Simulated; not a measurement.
# From PBE to G0W0: SnS2 (layers cut from the bulk crystal)

How far does one-shot GW move the PBE gap of SnS2 (layers cut from the bulk crystal)?

Main program and level: unnamed code; PBE, then G0W0 on it, plane waves, PAW.

## 1. The starting structure

The cell holds 6 atoms: 4 S and 2 Sn. Cell: a = 3.676 Å, b = 3.676 Å, c = 45.400 Å, α = 90.0°, β = 90.0°, γ = 120.0°. It derives from SnS2. Regions: layer 1, 3 atoms (2 S and 1 Sn); layer 2, 3 atoms (2 S and 1 Sn). Vacuum lies along c.

The start is a generated structure, not a measured one. At the settings of the band run the largest force is still 0.09 eV/Å. The Coulomb interaction is cut off across the vacuum.

## 2. Relaxing the structure

The structure is relaxed first.

This step: DFT, PBE-D3(BJ), plane waves, PAW; PAW set soft_1.

Input file input.yaml:

```yaml
crystal:
  lattice:
    - [3.6758468805, 0.0, 0.0]
    - [-1.8379234403, 3.1833767789, 0.0]
    - [0.0, 0.0, 45.4]
  atoms:
    - { symbol: S, position: [0.0, 0.0, 0.3998729221] }
    - { symbol: Sn, position: [0.33333333, 0.66666666, 0.4320580793] }
    - { symbol: S, position: [0.66666667, 0.33333334, 0.4642355733] }
    - { symbol: S, position: [0.0, 0.0, 0.5357644267] }
    - { symbol: Sn, position: [0.66666667, 0.33333334, 0.567949584] }
    - { symbol: S, position: [0.33333333, 0.66666666, 0.6001270779] }
  periodic: [true, true, false]
kpoints:
  mp_grid: { grid: [6, 6, 1] }
hamiltonian:
  xc: pbe
  dispersion: d3bj
  pseudopotentials: { kind: paw, paw: { folder: soft_1 } }
scf:
  occupations: { method: fermi_dirac, width: 0.02 }
relax:
  f_tol: 0.01
  max_steps: 100
  cell: {}
output:
  write_density: true
  write_potential: true
  elf: true
  volumetric_format: npy
```

Launch:

```console
dft run input.yaml --threads 4 --pin off --max-ram 17510MiB --backend cpu --events-out ev --progress --plain --runs-dir out
```

Numbers of over 12 decimals in the logs are rounded to 6 here.

Output:

```text
Engine: dft, aarch64-unknown-linux-gnu
Pseudopotentials: kind: paw
Pseudopotential: S, paw, valence charge 6, recommended cutoff 420 eV (normal), soft_1/S.paw
Pseudopotential: Sn, paw, valence charge 14, recommended cutoff 420 eV (normal), soft_1/Sn.paw
Functional definition: PBE
  parameter kappa = 0.804
  parameter beta = 0.066725
  exchange = pbe_x(kappa = kappa, mu = beta*pi^2/3)
  correlation = pbe_c(beta = beta)
Crystal: 6 atoms, lattice volume = 531.253 Å³
Basis set: ecut = 420 eV, 10351 PW (Γ), exchange–correlation on 50×50×640 points (8 copies of the dense FFT grid, shifted against one another)
Bands: 32, of which v1, the nominal top of the filled ones, is band 26 counted from 1 (25 counted from 0)
Symmetry: 6 space group operations
Space group: P3m1 (ITA 156), of the structure as read, at distance tolerance 8.1e-5 Å
k-points: 7 of 36 (time reversal used)
Non-local potential: S, projectors of the file, l = 0: 2, l = 1: 2, l = 2: 1
Non-local potential: Sn, projectors of the file, l = 0: 2, l = 1: 2, l = 2: 2, l = 3: 1
PAW form: soft (Blöchl's): semilocal exchange-correlation on the pseudo side does not see the compensation charge
PAW one-centre angular grid: S, 110 points (default); XC on 64 Gauss nodes
PAW one-centre angular grid: Sn, 590 points (default); XC on 64 Gauss nodes
Initial density: superposition of atomic densities (neutral atoms: chi_scale 0, normalization atom)
Initial wavefunctions: pseudopotential atomic-orbital guess
Functional: x = pbe(κ = 0.804, μ = 0.219515), c = pbe(β = 0.066725)
SCF iter   1: F=—  HF=-15661.724683 eV  |F-HF|=—  |Δ(HF+E_count)|=         —  Δρ=2.08e-2  dr2=3.61e0  ethr=3.10e-3  ⟨swp⟩=18.1  Hψ=1937  notcnv=0
preconditioner: auto → Resta (q_TF=auto, 1.852 Å⁻¹)  ε∞=1.6  [insulator: Δε(μ)=2.038 eV  Ē_g=15.154 eV  σ=0.020 eV  W_gap=1.00  n_scr=26 (ndim 8)  ℏωp=11.6 eV  f_vac=0.715  D(μ)=0.00/eV (n_scr^D=0)  ε∞_Penn≈1.6  vacuum switching on, ρ_ref=1.7e-2 e/Å³]
SCF iter   2: F=—  HF=-15660.716928 eV  |F-HF|=—  |Δ(HF+E_count)|=    1.01e0  Δρ=8.61e-3  dr2=3.46e-1  ethr=3.10e-3  ⟨swp⟩=5.0  Hψ=641  notcnv=0  defer=13
SCF iter   3: F=—  HF=-15660.671221 eV  |F-HF|=—  |Δ(HF+E_count)|=   4.57e-2  Δρ=4.15e-3  dr2=6.42e-2  ethr=6.66e-4  ⟨swp⟩=4.1  Hψ=434  notcnv=0  defer=13
SCF iter   4: F=—  HF=-15660.671193 eV  |F-HF|=—  |Δ(HF+E_count)|=   2.79e-5  Δρ=1.08e-3  dr2=8.39e-3  ethr=1.24e-4  ⟨swp⟩=3.9  Hψ=446  notcnv=0  defer=13
SCF iter   5: F=—  HF=-15660.674649 eV  |F-HF|=—  |Δ(HF+E_count)|=   3.46e-3  Δρ=7.62e-4  dr2=2.70e-2  ethr=1.61e-5  ⟨swp⟩=5.0  Hψ=565  notcnv=0  defer=13  recentre
SCF iter   6: F=—  HF=-15660.671511 eV  |F-HF|=—  |Δ(HF+E_count)|=   3.14e-3  Δρ=2.09e-4  dr2=1.45e-4  ethr=1.61e-5  ⟨swp⟩=3.6  Hψ=353  notcnv=0  defer=13
SCF iter   7: F=—  HF=-15660.671604 eV  |F-HF|=—  |Δ(HF+E_count)|=   9.27e-5  Δρ=8.62e-5  dr2=8.58e-5  ethr=2.79e-7  ⟨swp⟩=3.7  Hψ=520  notcnv=0  defer=13
SCF iter   8: F=—  HF=-15660.671631 eV  |F-HF|=—  |Δ(HF+E_count)|=   2.68e-5  Δρ=4.07e-5  dr2=2.80e-5  ethr=1.65e-7  ⟨swp⟩=2.9  Hψ=443  notcnv=0  defer=13
SCF iter   9: F=—  HF=-15660.671630 eV  |F-HF|=—  |Δ(HF+E_count)|=   1.12e-6  Δρ=2.30e-5  dr2=2.02e-5  ethr=5.38e-8  ⟨swp⟩=3.3  Hψ=445  notcnv=0  defer=13
SCF iter  10: F=—  HF=-15660.671628 eV  |F-HF|=—  |Δ(HF+E_count)|=   1.47e-6  Δρ=8.14e-6  dr2=2.60e-6  ethr=3.89e-8  ⟨swp⟩=1.9  Hψ=243  notcnv=0  defer=13
SCF iter  11: F=-15660.671628 eV  HF=-15660.671628 eV  |F-HF|=2.61e-8  |Δ(HF+E_count)|=   6.28e-8  Δρ=2.35e-6  dr2=4.89e-8  ethr=1.92e-10  ⟨swp⟩=14.9  Hψ=2592  notcnv=0
SCF 1 converged in 11 iterations: F = -15660.671628 eV  dr2 = 4.89e-8
  greatest PAW one-centre occupation: 0.993 electrons in one spin orbital (limit 2), on the Sn atom at site 4 (counted from 0), in its partial waves of l = 2
relax step   1: F+E_penalty+E_count = -15660.67162815 eV  Δ(F+E_penalty+E_count) = +0.000e0 eV  max|allowed force component| = 2.448e-1 eV/Å  Δτ_max = 0.0000 Å  P = +0.135 N/m  Ω = 531.253 Å³  fix = [c, alpha, beta]  reactions: c +0.000 N/m  (11 SCF iters, dr2 threshold 1.00e-7 eV, accepted)
[...]
relax step   2: F+E_penalty+E_count = -15660.66635597 eV  Δ(F+E_penalty+E_count) = +5.272e-3 eV  max|allowed force component| = 3.733e-1 eV/Å  Δτ_max = 0.1910 Å  P = -0.063 N/m  Ω = 522.444 Å³  energy of the carried Pulay correction = +1.789e-4 eV  fix = [c, alpha, beta]  (9 SCF iters, dr2 threshold 6.00e-7 eV, rejected (line search))
[...]
relax step   3: F+E_penalty+E_count = -15660.69110755 eV  Δ(F+E_penalty+E_count) = -1.948e-2 eV  max|allowed force component| = 2.502e-2 eV/Å  Δτ_max = 0.0916 Å  P = -0.057 N/m  Ω = 528.528 Å³  energy of the carried Pulay correction = +5.502e-5 eV  fix = [c, alpha, beta]  reactions: c -0.000 N/m  (14 SCF iters, accepted)
[...]
relax step   4: F+E_penalty+E_count = -15660.69510501 eV  Δ(F+E_penalty+E_count) = -3.997e-3 eV  max|allowed force component| = 1.803e-2 eV/Å  Δτ_max = 0.0496 Å  P = +0.193 N/m  Ω = 527.544 Å³  energy of the carried Pulay correction = +7.495e-5 eV  fix = [c, alpha, beta]  reactions: c +0.000 N/m  (9 SCF iters, dr2 threshold 3.91e-8 eV, accepted)
[...]
relax step   5: F+E_penalty+E_count = -15660.69640003 eV  Δ(F+E_penalty+E_count) = -1.295e-3 eV  max|allowed force component| = 4.587e-3 eV/Å  Δτ_max = 0.0540 Å  P = +0.157 N/m  Ω = 528.300 Å³  energy of the carried Pulay correction = +5.964e-5 eV  fix = [c, alpha, beta]  reactions: c +0.000 N/m  (9 SCF iters, dr2 threshold 2.54e-8 eV, accepted)
[...]
relax step   6: F+E_penalty+E_count = -15660.69651662 eV  Δ(F+E_penalty+E_count) = -1.166e-4 eV  max|allowed force component| = 2.297e-3 eV/Å  Δτ_max = 0.0091 Å  P = +0.043 N/m  Ω = 528.840 Å³  energy of the carried Pulay correction = +4.871e-5 eV  fix = [c, alpha, beta]  reactions: c +0.000 N/m  (7 SCF iters, dr2 threshold 1.70e-8 eV, accepted)
[...]
relax step   7: F+E_penalty+E_count = -15660.69647197 eV  Δ(F+E_penalty+E_count) = +4.465e-5 eV  max|allowed force component| = 2.298e-3 eV/Å  Δτ_max = 0.0000 Å  P = +0.042 N/m  Ω = 528.840 Å³  fix = [c, alpha, beta]  reactions: c +0.000 N/m  stress off target by 4.23e-2 N/m on what of the cell is left free  SCF on the basis re-selected at this cell (its energy is not comparable with the rows above)  (8 SCF iters)
basis re-selected at this cell: Δ(F+E_penalty+E_count) = +4.465e-5 eV, ΔP = -0.000 N/m vs the last step (what re-selecting the basis moved, of the pressure what is left beyond the Pulay correction that the steps carried, after the strain that the cell walked since its last selection, with what the two solves' SCF thresholds leave and, on support functions, any second-order correction that the steps lacked; it is no m [...]
SCF converged after 8 iterations
Free energy (F): -15660.696472 eV
Harris-Foulkes:  -15660.696472 eV  (|F-HF|=5.64e-11)
Internal energy: -15660.696472 eV  (E = F + TS)
E sigma→0 (E₀):  -15660.696472 eV
Fermi energy:    -6.001470 eV
--- Per-component energies (eV) ---
  E_band       = -918.440735
  E_kinetic    = 757.834507
  E_local      = -165920.748549  (includes V_loc(G=0)·N_el)
  E_nonlocal   = 428.750285
  E_hartree    = 82498.372035
  E_xc         = -604.579698
  E_vxc        = -488.055840  (∫ρ·V_xc dr)
  E_paw        = -11178.222291  (= ΣΔE_a)
  E_vpaw       = -692.965697  (= ΣTr[D̂ρ^β])
  E_aug_tail   = 0.000588  (compensation charges beyond the density's cutoff)
  E_ewald      = 78359.557927
  E_disp       = -1.661276  (pairwise vdW)
  E_smearing   = -0.000000  (= −TS)
  E_closure    = 0.000000  (closes the sum)
  Σ components = -15660.696472   (vs F -15660.696472, Δ=0.00e0)
--- Forces (eV/Å), atoms counted from 1 ---
  atom   1  S      0.00000000    -0.00000000    -0.00229832
  atom   2  Sn     0.00000000     0.00000000     0.00142584
  atom   3  S      0.00000000     0.00000000     0.00136445
  atom   4  S      0.00000000     0.00000000    -0.00205284
  atom   5  Sn    -0.00000000    -0.00000000     0.00003662
  atom   6  S     -0.00000000    -0.00000000     0.00152348
  max |Σ_I F_I| component: 7.65e-7 eV/Å
--- 2D stress c σ (N/m, compression-positive) ---
        0.042343       0.000000       0.000000
        0.000000       0.042343       0.000000
        0.000000       0.000000       0.000000
  P = ½ c Tr σ = 0.0423 N/m
--- Band table (eV; the first three rows and the last of 7) ---
  k-point 0: bands = [... 22 lower, -6.9182, -6.9182, -6.8440, -6.8440, -4.5501, -3.8996, -2.9694, -2.8930, ... 2 higher]
  k-point 1: bands = [... 22 lower, -7.6798, -6.9444, -6.8565, -6.7344, -3.8744, -3.7868, -2.1229, -1.9653, ... 2 higher]
  k-point 2: bands = [... 22 lower, -7.4987, -7.0399, -7.0281, -6.8631, -4.7990, -4.5801, -1.9305, -1.7241, ... 2 higher]
  k-point 6: bands = [... 22 lower, -7.7165, -7.4669, -7.4453, -7.1525, -4.1315, -4.0792, -0.9763, -0.7154, ... 2 higher]
--- Relaxed structure (6 steps of the walk, 5 accepted, 1 SCFs on fresh bases) ---
  F+E_penalty+E_count = -15660.69647197 eV   max|allowed force component| = 2.298e-3 eV/Å   (the final SCF, on the basis selected at the relaxed cell)
  cell:  # Å, volume = 528.8396 Å³
    - [3.667488, 2.8801901208146875e-11, 0]
    - [-1.833744, 3.176138, 0]
    - [0, 0, 45.4]
  atoms:
    - { symbol: S, position: [4.968298745589446e-18, 2.484149372794725e-18, 0.403011] }
    - { symbol: Sn, position: [0.333333, 0.666667, 0.435660] }
    - { symbol: S, position: [0.666667, 0.333333, 0.468255] }
    - { symbol: S, position: [-6.353738356254663e-18, -3.1768691781273355e-18, 0.531752] }
    - { symbol: Sn, position: [0.666667, 0.333333, 0.564356] }
    - { symbol: S, position: [0.333333, 0.666667, 0.596975] }
```

Run time: 26 s. Hardware: 4 threads of Arm Neoverse V1, shared host; peak memory 0.82 GiB; 99 s of CPU time.

Step by step:

| step | energy less that of the first step (eV) | largest force component (eV/Å) | volume (Å³) |
| --- | --- | --- | --- |
| 1 | 0.0000 | 0.2448 | 531.25 |
| 2 | 0.0053 | 0.3733 | 522.44 |
| 3 | -0.0195 | 0.0250 | 528.53 |
| 4 | -0.0235 | 0.0180 | 527.54 |
| 5 | -0.0248 | 0.0046 | 528.30 |
| 6 | -0.0249 | 0.0023 | 528.84 |
| 7* | -0.0248 | 0.0023 | 528.84 |

Relaxation steps marked * repeat the geometry before them on a plane-wave basis chosen anew for their cell, so energy and pressure can jump there. Relaxation step 2 was tried and not accepted.

The run keeps the 6 symmetry operations that it works with, so distortions that break them were not tested.

| cell as run | before | after | change |
| --- | --- | --- | --- |
| a (Å) | 3.676 | 3.667 | -0.2 % |
| b (Å) | 3.676 | 3.667 | -0.2 % |

The atoms that moved most (Å, along periodic axes as changes of fractional coordinates times the final cell, across vacuum about the mean position):

| atom | dx | dy | dz | length |
| --- | --- | --- | --- | --- |
| S3 | 0.000 | 0.000 | 0.182 | 0.182 |
| S4 | 0.000 | 0.000 | -0.182 | 0.182 |
| Sn2 | 0.000 | 0.000 | 0.164 | 0.164 |
| Sn5 | 0.000 | 0.000 | -0.163 | 0.163 |
| S6 | 0.000 | 0.000 | -0.143 | 0.143 |
| S1 | 0.000 | 0.000 | 0.142 | 0.142 |

Final coordinates:

```cif
data_structure
_symmetry_space_group_name_H-M 'P 1'
_symmetry_Int_Tables_number 1
_cell_length_a 3.6675
_cell_length_b 3.6675
_cell_length_c 45.4000
_cell_angle_alpha 90.000
_cell_angle_beta 90.000
_cell_angle_gamma 120.000
_cell_volume 528.84
loop_
_atom_site_label
_atom_site_type_symbol
_atom_site_fract_x
_atom_site_fract_y
_atom_site_fract_z
_atom_site_occupancy
S1 S 0.00000 0.00000 0.40301 1
Sn2 Sn 0.33333 0.66667 0.43566 1
S3 S 0.66667 0.33333 0.46825 1
S4 S 0.00000 0.00000 0.53175 1
Sn5 Sn 0.66667 0.33333 0.56436 1
S6 S 0.33333 0.66667 0.59697 1
```

## 3. Bands along the symmetry lines

Levels along a band path and on the mesh show where this functional puts the band edges.

This step: DFT, PBE, plane waves, PAW; PAW set soft_1.

The cell differs from the one that the last finished run ended in (c 45.400 → 40.800 Å).

Input file input.yaml:

```yaml
crystal:
  lattice:
    - [3.6674883422, 0.0, 0.0]
    - [-1.8337441711, 3.1761380724, 0.0]
    - [0.0, 0.0, 40.8]
  atoms:
    - { symbol: S, position: [0.0, 0.0, 0.3920838317] }
    - { symbol: Sn, position: [0.3333333333, 0.6666666667, 0.4284140524] }
    - { symbol: S, position: [0.6666666667, 0.3333333333, 0.4646837658] }
    - { symbol: S, position: [0.0, 0.0, 0.535339568] }
    - { symbol: Sn, position: [0.6666666667, 0.3333333333, 0.5716199802] }
    - { symbol: S, position: [0.3333333333, 0.6666666667, 0.6079161683] }
  periodic: [true, true, false]
kpoints:
  mp_grid: { grid: [6, 6, 1] }
  band_path:
    path:
      - [0, 0, 0]
      - [0.5, 0, 0]
      - [0.3333333333333, 0.3333333333333, 0]
      - [0, 0, 0]
    npoints: 10
hamiltonian:
  xc: pbe
  pseudopotentials: { kind: paw, paw: { folder: soft_1 } }
scf:
  occupations: { method: fermi_dirac, width: 0.02 }
  n_extra_bands: 6
output:
  eigenvalues: true
  forces: true
  stress: true
  write_density: true
  write_potential: true
  elf: true
  volumetric_format: npy
```

Output:

```text
[...]
Crystal: 6 atoms, lattice volume = 475.257 Å³
Basis set: ecut = 420 eV, 9257 PW (Γ), exchange–correlation on 50×50×576 points (8 copies of the dense FFT grid, shifted against one another)
Bands: 32, of which v1, the nominal top of the filled ones, is band 26 counted from 1 (25 counted from 0)
Symmetry: 6 space group operations
[...]
k-points: 7 of 36 (time reversal used)
[...]
SCF iter   1: F=—  HF=-15660.064584 eV  |F-HF|=—  |Δ(HF+E_count)|=         —  Δρ=2.17e-2  dr2=3.56e0  ethr=3.10e-3  ⟨swp⟩=17.7  Hψ=1889  notcnv=0
[...]
SCF iter  11: F=-15659.035190 eV  HF=-15659.035190 eV  |F-HF|=3.72e-8  |Δ(HF+E_count)|=   6.59e-9  Δρ=1.87e-6  dr2=5.05e-8  ethr=1.92e-10  ⟨swp⟩=28.9  Hψ=2897  notcnv=0
SCF 1 converged in 11 iterations: F = -15659.035190 eV  dr2 = 5.05e-8
[...]
NSCF: frozen V_eff on 31 k-points
SCF converged after 11 iterations
Free energy (F): -15659.035190 eV
[...]
Internal energy: -15659.035190 eV  (E = F + TS)
E sigma→0 (E₀):  -15659.035190 eV
Fermi energy:    -6.001425 eV
[...]
--- Forces (eV/Å), atoms counted from 1 ---
  atom   1  S      0.00000000    -0.00000000    -0.08892543
  atom   2  Sn    -0.00000000     0.00000000    -0.06539649
  atom   3  S      0.00000000     0.00000000    -0.01930929
  atom   4  S      0.00000000     0.00000000     0.02060189
  atom   5  Sn     0.00000000    -0.00000000     0.06500367
  atom   6  S      0.00000000    -0.00000000     0.08802582
  max |Σ_I F_I| component: 1.70e-7 eV/Å
--- 2D stress c σ (N/m, compression-positive) ---
        2.467859       0.000000       0.000000
       -0.000000       2.467859       0.000000
        0.000000       0.000000       0.000000
  P = ½ c Tr σ = 2.4679 N/m
--- Band table (eV; the first three rows and the last of 7) ---
  k-point 0: bands = [... 22 lower, -6.9182, -6.9182, -6.8439, -6.8439, -4.5500, -3.8996, -2.9694, -2.8929, ... 2 higher]
  k-point 1: bands = [... 22 lower, -7.6797, -6.9444, -6.8564, -6.7343, -3.8744, -3.7867, -2.1229, -1.9653, ... 2 higher]
  k-point 2: bands = [... 22 lower, -7.4987, -7.0398, -7.0281, -6.8631, -4.7989, -4.5800, -1.9305, -1.7240, ... 2 higher]
  k-point 6: bands = [... 22 lower, -7.7165, -7.4668, -7.4453, -7.1525, -4.1314, -4.0792, -0.9763, -0.7154, ... 2 higher]
```

Elapsed: 9.9 s, on 4 threads; peak memory 0.84 GiB.

The column dr2 measures how far the density is from self-consistency, as an energy; F and HF (Harris–Foulkes) agree once it is small.

This step gave:

```yaml
filled_bands: 26
gap: 1.449 eV
valence_top_at: k = (0.150, 0.000, 0.000)
conduction_bottom_at: M
least_direct_gap: 1.669 eV
cell_height: 40.8 Å
thickness_between_outer_atoms: 8.806 Å
ionisation_potential_top_face: 6.724 eV
electron_affinity_top_face: 5.276 eV
```

Over mesh and path the gap is 1.449 eV, from k = (0.150, 0.000, 0.000) to k = (0.500, 0.000, 0.000). The least direct gap found is 1.669 eV, at k = (0.500, 0.000, 0.000).

Electronic bands along the path, in eV, zero at the top of the highest nominally filled band:

| point | band 23 | band 24 | band 25 | band 26 | band 27 | band 28 | band 29 | band 30 |
| --- | --- | --- | --- | --- | --- | --- | --- | --- |
| Γ | -0.18 | -0.18 | -0.11 | -0.11 | 2.18 | 2.83 | 3.76 | 3.84 |
| halfway | -0.90 | -0.22 | -0.20 | -0.05 | 2.43 | 2.64 | 4.80 | 5.06 |
| M | -0.72 | -0.43 | -0.42 | -0.22 | 1.45 | 1.68 | 4.63 | 4.79 |
| halfway | -0.96 | -0.78 | -0.53 | -0.35 | 2.25 | 2.35 | 5.59 | 5.73 |
| K | -0.98 | -0.73 | -0.71 | -0.42 | 2.60 | 2.65 | 5.76 | 6.02 |
| halfway | -0.97 | -0.82 | -0.48 | -0.04 | 2.74 | 2.92 | 5.50 | 5.52 |
| Γ | -0.18 | -0.18 | -0.11 | -0.11 | 2.18 | 2.83 | 3.76 | 3.84 |

ELF in the ca plane at fractional y = 0.333, with atoms of S and Sn within 0.2 Å of it. It is the smooth field of the valence electrons, not physical close to the nuclei.

Ten even steps from '0' (0.00) to '9' (0.90), each cell a mean:
```
00000000000000001234443223689986102445322234
00000000000000000001111125887899400122211122
00000000000000000000000026851399600012200012
00000000000000000000000026850399700012200012
00000000000000000000110025886799400122210122
00000000000000000123432224789986101344322234
00000000000000002467765322456652014676532246
00000000000000013678886322222100036887631247
00000000000000014678886322221100037887631247
00000000000000012467775322355541015777532246
```
Columns run along c (16.0 Å, from fractional 0.21 to 0.61 of the cell), rows up along a (3.7 Å). Atoms in or near the plane, at fractional coordinates: S at (0.46, 0.67), Sn at (0.57, 0.67).

Valence density in the ca plane at fractional y = 0.333, with atoms of S and Sn within 0.2 Å of it. It is the smooth field of the valence electrons, not physical close to the nuclei.

Ten steps, logarithmic in the rise over the least value, from '0' (0 e/Å³) to '9' (10 e/Å³), each cell a mean:
```
00000000000000000011122122334331001122234432
00000000000000000000111112455543100112367753
00000000000000000000000113454453100012589973
00000000000000000000000113453453100012589973
00000000000000000000011112455543100112478753
00000000000000000001111122344432101122345432
00000000000000000012222222222211001222222222
00000000000000000112333332211100011233221223
00000000000000000123333332211100011233221123
00000000000000000012232222222210001222222222
```
Columns run along c (16.0 Å, from fractional 0.21 to 0.61 of the cell), rows up along a (3.7 Å). Atoms in or near the plane, at fractional coordinates: S at (0.46, 0.67), Sn at (0.57, 0.67).

(Part 1 of 2 ends here.)

[Paths, hosts, dates, memory and timing lines, banners, echoed tables and standing remarks are left out of the program output.]

[Logs are printed without paths, hosts, clocks, repeated set-up lines and the standing remarks that a program may print on its own settings, such as how far it seeks lower states.]

[Runs of the session that timed out or met a known fault of the program may be left out.]

[Cells called generated may have been cut or substituted from an entry of the Crystallography Open Database or the Materials Project.]

[Hosts, paths, dates, database ids (printed as entryN), source tags and the programs' standing remarks are cut or masked in the printed files.]
